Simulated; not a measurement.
## GaAs (F-43m): pressure against volume, fitted and tested on a withheld row

System: GaAs (F-43m), 1 Ga and 1 As in the cell. From the study “GaAs (F-43m): zone-centre modes under pressure”.

Method: DFT PBE, scalar-relativistic, plane waves, PAW; PAW set soft_1. Settings shared by all rows: cutoff 420 eV, 12×12×12 k-mesh. At volume ratio 1.02, 1.04 and 1.06 the gap on the mesh is under 0.05 eV, where mesh and smearing no longer suit, so these members are left out. Only the zone centre was solved, so an instability at another wavevector cannot show here.

Each row is one cell with its response, relaxed at fixed volume as far as symmetry leaves anything free; energies are extrapolated to zero smearing, and E0 is that at rest; members with a gap under 0.05 eV are left out; shape and atoms are relaxed in each cell where symmetry leaves them free.

The table, with one value held back:

```
volume (Å³/atom)  pressure (GPa)
          21.342           8.209
          21.816           6.174
           22.29           4.358
          22.764           2.737
          23.239           1.292
          23.476               ?
          23.713         8.54e-4
```

**Question.** What pressure should the row at volume = 23.476 Å³/atom hold? Fit a suitable law to the other rows.

**Law.** The bulk modulus is B = −dP/d ln V, and it changes with volume, so the pressure is fitted as a parabola in u = ln(V/22.764). In symbols, P = c0 + c1 u + c2 u², with pressure in GPa.

**Fit.** Least squares on 6 rows gives c0 = 2.73378, c1 = -73.7626 and c2 = 171.199.

```
volume (Å³/atom)          u  computed       fit  computed − fit
          21.342  -0.064503     8.209     8.204           0.005
          21.816  -0.042537     6.174     6.181         -0.0072
           22.29  -0.021042     4.358     4.362         -0.0037
          22.764          0     2.737     2.734          0.0032
          23.239   0.020652     1.292     1.283          0.0085
          23.713   0.040843   8.54e-4  0.006675         -0.0058
```

At V = 22.764, where u = 0, the slope gives B = −dP/d ln V = 73.8 GPa.

**Prediction.** At volume = 23.476 Å³/atom, u = 0.030798, so the law predicts 0.6244 GPa. The computed value is 0.628 GPa, 0.0036 above the prediction (0.6 % of it). The row lies between fitted rows, so this is an interpolation.

Wall times in the study that this comes from, which may hold more runs than are used here (PBE, GaAs, 2 atoms, k-mesh 12×12×12, cutoff 420 eV), all on 4 threads of AMD EPYC 7B13 (Zen 3), shared host:

| run | runs | wall time |
| --- | --- | --- |
| cell relaxation | 2 | 2.9 to 6.2 s each |
| DFPT phonons | 7 | 9.1 to 10 s each |
| SCF | 6 | 1.2 to 1.4 s each |

[Logs are printed without paths, hosts, clocks, repeated set-up lines and the standing remarks that a program may print on its own settings, such as how far it seeks lower states.]

[Hosts, paths, dates, database ids (printed as entryN), source tags and the programs' standing remarks are cut or masked in the printed files.]
